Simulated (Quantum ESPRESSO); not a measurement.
Records of electronic-structure calculations.

```json
{"subject": "CrCoO4: parallel and opposed starts", "lattice_ang": [[2.762, -4.154, 0.0], [2.762, 4.154, 0.0], [0.0, 0.0, 6.234]], "atoms": [["Cr", 0.643, 0.357, 0.25], ["Cr", 0.357, 0.643, 0.75], ["Co", 0.0, 0.0, 0.0], ["Co", 0.0, 0.0, 0.5], ["O", 0.76, 0.24, 0.033], ["O", 0.24, 0.76, 0.533], ["O", 0.24, 0.76, 0.967], ["O", 0.76, 0.24, 0.467], ["O", 0.778, 0.722, 0.25], ["O", 0.222, 0.278, 0.75], ["O", 0.722, 0.778, 0.75], ["O", 0.278, 0.222, 0.25]], "method": "PBEsol; plane waves with GBRV 1.5 PBEsol potentials, no spin-orbit coupling, projections on orthogonalised atomic orbitals (and 2 further levels or steps)", "program": "Quantum ESPRESSO 7.5", "settings_of_one_run": "GBRV 1.5 PBEsol, cutoff 544.23 eV, 4×4×4 k-mesh, 81 bands, fermi-dirac occupations, smearing width 0.05 eV, collinear spin, SCF threshold 2.40e-8, starting moments 3 3 3 3 0 0 0 0 0 0 0 0 μB", "cost": "5 runs, 35 min in all on 4 MPI ranks of Arm Neoverse V1, shared host (the runs of this entry)", "notes": "No Hubbard term acts here. In such compounds local and semilocal functionals without one often delocalise the d electrons, and can shrink or lose moments and miss the size, sign and order of the couplings. The smearing term is large for its width, so states at the Fermi level are partly filled: at this level the cell is a metal or has a gap of a few widths at most.", "results": {"lowest_state_found": "non-magnetic (from ferro ++++, antiferro +-+- and ferri ++--)", "largest_site_moment": "0 μB"}}
```

[Logs and program files are shortened in this print: banners, set-up blocks, solver, clock and traceback lines can be left out without a mark of their own.]

[Logs are printed without paths, hosts, clocks, repeated set-up lines and the standing remarks that a program may print on its own settings, such as how far it seeks lower states.]

[Hosts, paths, dates, database ids (printed as entryN), source tags and the programs' standing remarks are cut or masked in the printed files.]

[Where a cell is said to come from a database of computed structures, the database is the Materials Project.]
